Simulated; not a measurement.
**Preparing Sr2MgMoO6 (I4/m) as a host crystal**

Before any defect goes in: Sr2MgMoO6 (I4/m) at rest, and how it screens a charge.

Program: an electronic-structure code. Level of theory: plane-wave PAW DFT, LDA; relaxation of the host's cell and atoms; PAW set soft_1, in the first sound run; inputs show where later runs differ. Results are calculated unless marked as measured.

## (1) Set-up

Symmetry: I4/m, No. 87, tetragonal system. Conventional cell: a = 5.639 Å, b = 5.639 Å, c = 8.040 Å, α = 90.00°, β = 90.00°, γ = 90.00°. Nearest to Sr lie 12 O at 2.66 to 3.02 Å. Mg has 6 O at 2.08 Å nearest. Mo has 6 O at 1.94 Å nearest. Nearest to O lie 1 Mo at 1.94 Å and 1 Mg at 2.08 Å and 4 Sr at 2.82 Å. Nearest to O lie 1 Mo at 1.94 Å and 1 Mg at 2.08 Å and 4 Sr at 2.66 to 3.02 Å. Farther neighbours and most contacts between anions are not listed.

## (2) Host cell relaxation

Lattice and positions are set free, within the symmetry that the program keeps.

Contents of cell/input.yaml:

```yaml
crystal:
  lattice:
    - [-2.819724, 2.819724, 4.019856]
    - [2.819724, -2.819724, 4.019856]
    - [2.819724, 2.819724, -4.019856]
  atoms:
    - { symbol: Sr, position: [0.75, 0.25, 0.5] }
    - { symbol: Sr, position: [0.25, 0.75, 0.5] }
    - { symbol: Mg, position: [0.5, 0.5, 0.0] }
    - { symbol: Mo, position: [0.0, 0.0, 0.0] }
    - { symbol: O, position: [0.758177, 0.758177, 0.0] }
    - { symbol: O, position: [0.241823, 0.241823, 0.0] }
    - { symbol: O, position: [0.791174, 0.726173, 0.517347] }
    - { symbol: O, position: [0.208826, 0.273827, 0.482653] }
    - { symbol: O, position: [0.726173, 0.208826, 0.934999] }
    - { symbol: O, position: [0.273827, 0.791174, 0.065001] }
basis:
  ecutwfc: 420
  xc_grid: 2
hamiltonian:
  xc: lda
  pseudopotentials: { kind: paw, paw: { folder: soft_1 }, xc_functional: pbe }
kpoints:
  mp_grid: { grid: [7, 7, 7] }
scf:
  occupations: { method: fixed }
  max_iter: 100
relax:
  f_tol: 0.005
  max_steps: 60
  cell: {}
output:
  forces: true
  stress: true
checkpoint:
  write: "../cell.run"
  compress: false
  write_wavefunctions: false
  write_every: 100000
```

Command:

```console
$ dft run input.yaml --threads 4 --pin off --max-ram 15073MiB --backend cpu --events-out ev --progress --plain --runs-dir out
```

Numbers of over 12 decimals in the logs are rounded to 6 here.

What it wrote:

```text
[... repeated set-up lines and file paths are left out, and long positions are rounded to six places ...]
Engine: dft, aarch64-unknown-linux-gnu
Pseudopotentials: kind: paw
Pseudopotential: Sr, paw, valence charge 10, recommended cutoff 420 eV (normal), soft_1/Sr.paw
Pseudopotential: Mg, paw, valence charge 10, recommended cutoff 420 eV (normal), soft_1/Mg.paw
Pseudopotential: Mo, paw, valence charge 14, recommended cutoff 420 eV (normal), soft_1/Mo.paw
Pseudopotential: O, paw, valence charge 6, recommended cutoff 420 eV (normal), soft_1/O.paw
Functional definition: SPW92
  exchange = slater_x
  correlation = pw_c
Crystal: 10 atoms, lattice volume = 127.845 Å³
Basis set: ecut = 420 eV, 2477 PW (Γ), exchange–correlation on 80×80×80 points (8 copies of the dense FFT grid, shifted against one another)
Bands: 50, of which v1, the nominal top of the filled ones, is band 40 counted from 1 (39 counted from 0)
Symmetry: 8 space group operations
Space group: I4/m (ITA 87), of the structure as read, at distance tolerance 5.0e-5 Å
k-points: 52 of 343
Non-local potential: Sr, projectors of the file, l = 0: 3, l = 1: 2, l = 2: 2
Non-local potential: Mg, projectors of the file, l = 0: 3, l = 1: 2, l = 2: 1
Non-local potential: Mo, projectors of the file, l = 0: 3, l = 1: 2, l = 2: 2, l = 3: 1
Non-local potential: O, projectors of the file, l = 0: 2, l = 1: 2, l = 2: 1
PAW form: soft (Blöchl's): semilocal exchange-correlation on the pseudo side does not see the compensation charge
PAW frozen core: Sr, regenerated for the run's functional, and the local potential with it (the file was generated under x = pbe(κ = 0.804, μ = 0.219515), c = pbe(β = 0.066725))
PAW frozen core: Mg, regenerated for the run's functional, and the local potential with it (the file was generated under x = pbe(κ = 0.804, μ = 0.219515), c = pbe(β = 0.066725))
PAW frozen core: Mo, regenerated for the run's functional, and the local potential with it (the file was generated under x = pbe(κ = 0.804, μ = 0.219515), c = pbe(β = 0.066725))
PAW frozen core: O, regenerated for the run's functional, and the local potential with it (the file was generated under x = pbe(κ = 0.804, μ = 0.219515), c = pbe(β = 0.066725))
PAW one-centre angular grid: Sr, 110 points (default); XC on 64 Gauss nodes
PAW one-centre angular grid: Mg, 110 points (default); XC on 64 Gauss nodes
PAW one-centre angular grid: Mo, 590 points (default); XC on 64 Gauss nodes
PAW one-centre angular grid: O, 110 points (default); XC on 64 Gauss nodes
Initial density: superposition of atomic densities (chi_scale 0.1, normalization cell, long waves kept (reshape's long-wave potential 0.01 eV rms))
Initial wavefunctions: pseudopotential atomic-orbital guess
Functional: x = slater, c = lda
SCF iter   1: F=—  HF=-16984.366892 eV  |F-HF|=—  |Δ(HF+E_count)|=         —  Δρ=9.88e-2  dr2=2.76e1  ethr=3.10e-3  ⟨swp⟩=7.0  Hψ=11882  notcnv=0  defer=313
preconditioner: auto → Resta (q_TF=auto, 2.523 Å⁻¹)  ε∞=4.3  [insulator: Δε(μ)=3.999 eV  Ē_g=14.001 eV  n_scr=26 (ndim 8)  ℏωp=25.4 eV  f_vac=0.000  ε∞_Penn≈4.3]
SCF iter   2: F=—  HF=-16977.666175 eV  |F-HF|=—  |Δ(HF+E_count)|=    6.70e0  Δρ=4.30e-2  dr2=1.96e0  ethr=3.10e-3  ⟨swp⟩=4.6  Hψ=5971  notcnv=0  defer=380
SCF iter   3: F=—  HF=-16977.190821 eV  |F-HF|=—  |Δ(HF+E_count)|=   4.75e-1  Δρ=1.83e-2  dr2=4.56e-1  ethr=2.45e-3  ⟨swp⟩=2.1  Hψ=3936  notcnv=0  defer=318
automatic band count: iteration 3 solves 49 bands in place of 50: the levels show a gap, and the empty bands left out lie too high to hold charge; the band table lists the bands solved (type scf.n_extra_bands for more)
SCF iter   4: F=—  HF=-16977.113684 eV  |F-HF|=—  |Δ(HF+E_count)|=   7.71e-2  Δρ=8.58e-3  dr2=1.09e-1  ethr=5.70e-4  ⟨swp⟩=2.3  Hψ=3957  notcnv=0  defer=332
SCF iter   5: F=—  HF=-16977.097678 eV  |F-HF|=—  |Δ(HF+E_count)|=   1.60e-2  Δρ=3.31e-3  dr2=2.08e-2  ethr=1.37e-4  ⟨swp⟩=2.2  Hψ=4347  notcnv=0  defer=285
automatic band count: iteration 5 solves 48 bands in place of 49: the levels show a gap, and the empty bands left out lie too high to hold charge; the band table lists the bands solved (type scf.n_extra_bands for more)
SCF iter   6: F=—  HF=-16977.095275 eV  |F-HF|=—  |Δ(HF+E_count)|=   2.40e-3  Δρ=1.58e-3  dr2=5.16e-3  ethr=2.60e-5  ⟨swp⟩=2.6  Hψ=3751  notcnv=0  defer=306
SCF iter   7: F=—  HF=-16977.094831 eV  |F-HF|=—  |Δ(HF+E_count)|=   4.44e-4  Δρ=1.06e-3  dr2=2.60e-3  ethr=6.45e-6  ⟨swp⟩=2.0  Hψ=2682  notcnv=0  defer=309
SCF iter   8: F=—  HF=-16977.094438 eV  |F-HF|=—  |Δ(HF+E_count)|=   3.93e-4  Δρ=3.61e-4  dr2=2.99e-4  ethr=3.25e-6  ⟨swp⟩=2.0  Hψ=3253  notcnv=0  defer=257
automatic band count: iteration 8 solves 47 bands in place of 48: the levels show a gap, and the empty bands left out lie too high to hold charge; the band table lists the bands solved (type scf.n_extra_bands for more)
SCF iter   9: F=—  HF=-16977.094391 eV  |F-HF|=—  |Δ(HF+E_count)|=   4.68e-5  Δρ=4.98e-5  dr2=5.79e-6  ethr=3.74e-7  ⟨swp⟩=2.0  Hψ=2773  notcnv=0  defer=253
SCF iter  10: F=—  HF=-16977.094391 eV  |F-HF|=—  |Δ(HF+E_count)|=   5.02e-8  Δρ=1.10e-5  dr2=2.52e-7  ethr=7.23e-9  ⟨swp⟩=2.0  Hψ=3570  notcnv=0  defer=189
SCF iter  11: F=-16977.094391 eV  HF=-16977.094391 eV  |F-HF|=1.90e-9  |Δ(HF+E_count)|=   1.15e-8  Δρ=1.55e-6  dr2=4.14e-9  ethr=1.25e-10  ⟨swp⟩=5.0  Hψ=9429  notcnv=0
SCF 1 converged in 11 iterations: F = -16977.094391 eV  dr2 = 4.14e-9
  greatest PAW one-centre occupation: 1.000 electrons in one spin orbital (limit 2), on the Mg atom at site 2 (counted from 0), in its partial waves of l = 1
relax step   1: F+E_penalty+E_count = -16977.09439115 eV  Δ(F+E_penalty+E_count) = +0.000e0 eV  max|allowed force component| = 7.000e-1 eV/Å  Δτ_max = 0.0000 Å  P = -12.269 GPa  Ω = 127.845 Å³  (11 SCF iters, dr2 threshold 1.00e-7 eV, accepted)
[... the SCF cycles and remarks between the steps are left out from here to the last step ...]
relax step   2: F+E_penalty+E_count = -16977.51689551 eV  Δ(F+E_penalty+E_count) = -4.225e-1 eV  max|allowed force component| = 3.991e-1 eV/Å  Δτ_max = 0.0538 Å  P = +0.935 GPa  Ω = 117.981 Å³  energy of the carried Pulay correction = +2.961e-2 eV  (7 SCF iters, dr2 threshold 1.00e-6 eV, accepted)
relax step   3: F+E_penalty+E_count = -16977.52842814 eV  Δ(F+E_penalty+E_count) = -1.153e-2 eV  max|allowed force component| = 3.995e-2 eV/Å  Δτ_max = 0.0120 Å  P = -0.004 GPa  Ω = 117.977 Å³  energy of the carried Pulay correction = +2.962e-2 eV  (5 SCF iters, dr2 threshold 1.00e-6 eV, accepted)
relax step   4: F+E_penalty+E_count = -16977.52945200 eV  Δ(F+E_penalty+E_count) = -1.024e-3 eV  max|allowed force component| = 1.478e-2 eV/Å  Δτ_max = 0.0062 Å  P = +0.046 GPa  Ω = 117.844 Å³  energy of the carried Pulay correction = +3.003e-2 eV  (5 SCF iters, dr2 threshold 1.53e-7 eV, accepted)
relax step   5: F+E_penalty+E_count = -16977.52962038 eV  Δ(F+E_penalty+E_count) = -1.684e-4 eV  max|allowed force component| = 2.586e-3 eV/Å  Δτ_max = 0.0060 Å  P = +0.023 GPa  Ω = 117.866 Å³  energy of the carried Pulay correction = +2.996e-2 eV  (5 SCF iters, dr2 threshold 8.62e-8 eV, accepted)
relax step   6: F+E_penalty+E_count = -16977.50990436 eV  Δ(F+E_penalty+E_count) = +1.972e-2 eV  max|allowed force component| = 1.762e-3 eV/Å  Δτ_max = 0.0000 Å  P = -0.282 GPa  Ω = 117.866 Å³  stress off target by 3.06e-1 GPa  SCF on the basis re-selected at this cell (its energy is not comparable with the rows above)  (7 SCF iters)
relax step   7: F+E_penalty+E_count = -16977.51081620 eV  Δ(F+E_penalty+E_count) = -9.118e-4 eV  max|allowed force component| = 1.174e-3 eV/Å  Δτ_max = 0.0016 Å  P = +0.018 GPa  Ω = 117.639 Å³  energy of the carried Pulay correction = +7.109e-4 eV  (5 SCF iters, dr2 threshold 2.34e-7 eV, accepted)
iter 1 solved again at ethr=1.13e-6 eV; its pass at ethr=3.10e-3 eV (dr2=9.04e-4 eV) is discarded
SCF iter   1: F=—  HF=-16977.510127 eV  |F-HF|=—  |Δ(HF+E_count)|=         —  Δρ=1.68e-5  dr2=6.44e-8  ethr=1.13e-6  ⟨swp⟩=3.5  Hψ=16754  notcnv=0  defer=413
eigensolver tolerance schedule: the retry pair's looser diagonalisation over-reported the residual by 14035.56 of it (diagonalisation noise at an unbounded share of the residual, at the tolerance the schedule requests for it); [...]
SCF iter   2: F=—  HF=-16977.510125 eV  |F-HF|=—  |Δ(HF+E_count)|=   1.77e-6  Δρ=8.23e-6  dr2=2.66e-8  ethr=8.05e-11  ⟨swp⟩=4.0  Hψ=7314  notcnv=0  defer=375
SCF iter   3: F=—  HF=-16977.510125 eV  |F-HF|=—  |Δ(HF+E_count)|=  5.97e-10  Δρ=3.98e-6  dr2=6.04e-9  ethr=3.32e-11  ⟨swp⟩=2.0  Hψ=3246  notcnv=0  defer=375
SCF iter   4: F=—  HF=-16977.510125 eV  |F-HF|=—  |Δ(HF+E_count)|=  4.07e-10  Δρ=1.10e-6  dr2=2.71e-9  ethr=7.56e-12  ⟨swp⟩=2.0  Hψ=3538  notcnv=0  defer=375
SCF iter   5: F=—  HF=-16977.510125 eV  |F-HF|=—  |Δ(HF+E_count)|=  4.55e-10  Δρ=3.30e-7  dr2=1.21e-10  ethr=3.38e-12  ⟨swp⟩=2.2  Hψ=3104  notcnv=0  defer=375
SCF iter   6: F=-16977.510125 eV  HF=-16977.510125 eV  |F-HF|=4.37e-11  |Δ(HF+E_count)|=  1.09e-11  Δρ=2.25e-7  dr2=4.53e-11  ethr=1.00e-12  ⟨swp⟩=5.0  Hψ=9576  notcnv=0
SCF 8 converged in 6 iterations: F = -16977.510125 eV  dr2 = 4.53e-11
relax step   8: F+E_penalty+E_count = -16977.51012544 eV  Δ(F+E_penalty+E_count) = +6.908e-4 eV  max|allowed force component| = 1.152e-3 eV/Å  Δτ_max = 0.0000 Å  P = +0.012 GPa  Ω = 117.639 Å³  stress off target by 1.38e-2 GPa  SCF on the basis re-selected at this cell (its energy is not comparable with the rows above)  (6 SCF iters)
basis re-selected at this cell: Δ(F+E_penalty+E_count) = +6.908e-4 eV, ΔP = -0.006 GPa vs the last step (what re-selecting the basis moved, of the pressure what is left beyond the Pulay correction that the steps carried, after the strain that the cell walked [...]
SCF converged after 6 iterations
Free energy (F): -16977.510125 eV
Harris-Foulkes:  -16977.510125 eV  (|F-HF|=4.37e-11)
Internal energy: -16977.510125 eV  (E = F + TS)
E sigma→0 (E₀):  -16977.510125 eV
Fermi energy:    9.380854 eV
--- Per-component energies (eV) ---
  E_band       = -534.200667
  E_kinetic    = 1977.292080
  E_local      = -5678.923206  (includes V_loc(G=0)·N_el)
  E_nonlocal   = 1142.319974
  E_hartree    = 1850.264208
  E_xc         = -978.469633
  E_vxc        = -1117.458439  (∫ρ·V_xc dr)
  E_paw        = -9471.841526  (= ΣΔE_a)
  E_vpaw       = -557.964130  (= ΣTr[D̂ρ^β])
  E_aug_tail   = 0.004736  (compensation charges beyond the density's cutoff)
  E_ewald      = -5819.949851
  E_core_change = 1.793094  (= ΣΔE_core)
  E_smearing   = -0.000000  (= −TS)
  E_closure    = -0.000000  (closes the sum)
  Σ components = -16977.510125   (vs F -16977.510125, Δ=0.00e0)
--- Forces (eV/Å), atoms counted from 1 ---
  atom   1  Sr     0.00000000     0.00000000     0.00000000
  atom   2  Sr    -0.00000000     0.00000000     0.00000000
  atom   3  Mg     0.00000000     0.00000000     0.00000000
  atom   4  Mo     0.00000000     0.00000000     0.00000000
  atom   5  O      0.00000000    -0.00000000     0.00054081
  atom   6  O      0.00000000     0.00000000    -0.00054081
  atom   7  O     -0.00115186    -0.00067073     0.00000000
  atom   8  O      0.00115186     0.00067073     0.00000000
  atom   9  O      0.00067073    -0.00115186     0.00000000
  atom  10  O     -0.00067073     0.00115186     0.00000000
  max |Σ_I F_I| component: 6.94e-18 eV/Å
--- Stress (GPa, compression-positive) ---
        0.013751       0.000000       0.000000
       -0.000000       0.013751       0.000000
        0.000000       0.000000       0.008372
  P = ⅓ Tr σ = 0.0120 GPa (0.120 kbar)
--- Relaxed structure (6 steps of the walk, 6 accepted, 2 SCFs on fresh bases) ---
  F+E_penalty+E_count = -16977.51012544 eV   max|allowed force component| = 1.152e-3 eV/Å   (the final SCF, on the basis selected at the relaxed cell)
  cell:  # Å, volume = 117.6388 Å³
    - [-2.733830, 2.733830, 3.935026]
    - [2.733830, -2.733830, 3.935026]
    - [2.733830, 2.733830, -3.935026]
  atoms:
    - { symbol: Sr, position: [0.75, 0.250000, 0.5] }
    - { symbol: Sr, position: [0.250000, 0.75, 0.5] }
    - { symbol: Mg, position: [0.5, 0.5, -1.2111954373297916e-19] }
    - { symbol: Mo, position: [-1.0011658216014876e-19, 0, -1.2111954373297825e-19] }
    - { symbol: O, position: [0.757886, 0.757886, -1.211195437329795e-19] }
    - { symbol: O, position: [0.242114, 0.242114, -1.211195437329795e-19] }
    - { symbol: O, position: [0.800178, 0.716188, 0.516366] }
    - { symbol: O, position: [0.199822, 0.283812, 0.483634] }
    - { symbol: O, position: [0.716188, 0.199822, 0.916010] }
    - { symbol: O, position: [0.283812, 0.800178, 0.083990] }
```

Wall time 29 s (4 threads of Arm Neoverse V2, shared host); peak memory 0.61 GiB; 1.9 min of CPU time.

Relaxation path:

```
step  energy less that of the first step (eV)  largest force component (eV/Å)  pressure (GPa)  volume (Å³)
   1                                   0.0000                          0.7000          -12.27       127.84
   2                                  -0.4225                          0.3991            0.94       117.98
   3                                  -0.4340                          0.0400            0.00       117.98
   4                                  -0.4351                          0.0148            0.05       117.84
   5                                  -0.4352                          0.0026            0.02       117.87
   6                                  -0.4155                          0.0018           -0.28       117.87
   7                                  -0.4164                          0.0012            0.02       117.64
  8*                                  -0.4157                          0.0012            0.01       117.64
```

Relaxation steps marked * repeat the geometry before them on a plane-wave basis chosen anew for their cell, so energy and pressure can jump there. The log counts 2 steps on a newly chosen plane-wave basis, not all of them marked here; energy and pressure can jump at such steps.

The run keeps the 8 symmetry operations that it works with, so distortions that break them were not tested.

```
conventional cell, symmetrised  before  after  change
                         a (Å)   5.639  5.468  -3.0 %
                         b (Å)   5.639  5.468  -3.0 %
                         c (Å)   8.040  7.870  -2.1 %
              volume (Å³/atom)   12.78  11.76  -8.0 %
```

The atoms that moved most (Å, as changes of fractional coordinates times the final cell):

```
atom      dx      dy     dz  length
  O9  -0.049  -0.055  0.000   0.074
 O10   0.049   0.055  0.000   0.074
  O7  -0.055   0.049  0.000   0.074
  O8   0.055  -0.049  0.000   0.074
```

Numbers from this step:

| Property | Result |
| --- | --- |
| pressure | 0.01196 GPa |

The relaxation ends with a largest force component of 0.0012 eV/Å and a pressure of 0.01 GPa.

[end of part 1 of 4]

[Logs are printed without paths, hosts, clocks, repeated set-up lines and the standing remarks that a program may print on its own settings, such as how far it seeks lower states.]

[Hosts, paths, dates, database ids (printed as entryN), source tags and the programs' standing remarks are cut or masked in the printed files.]

[Runs of the host that timed out are not shown.]

[For some hosts the program warned that the k-mesh of the response run may be too coarse for force constants and the static dielectric constant; such warnings are not always shown.]
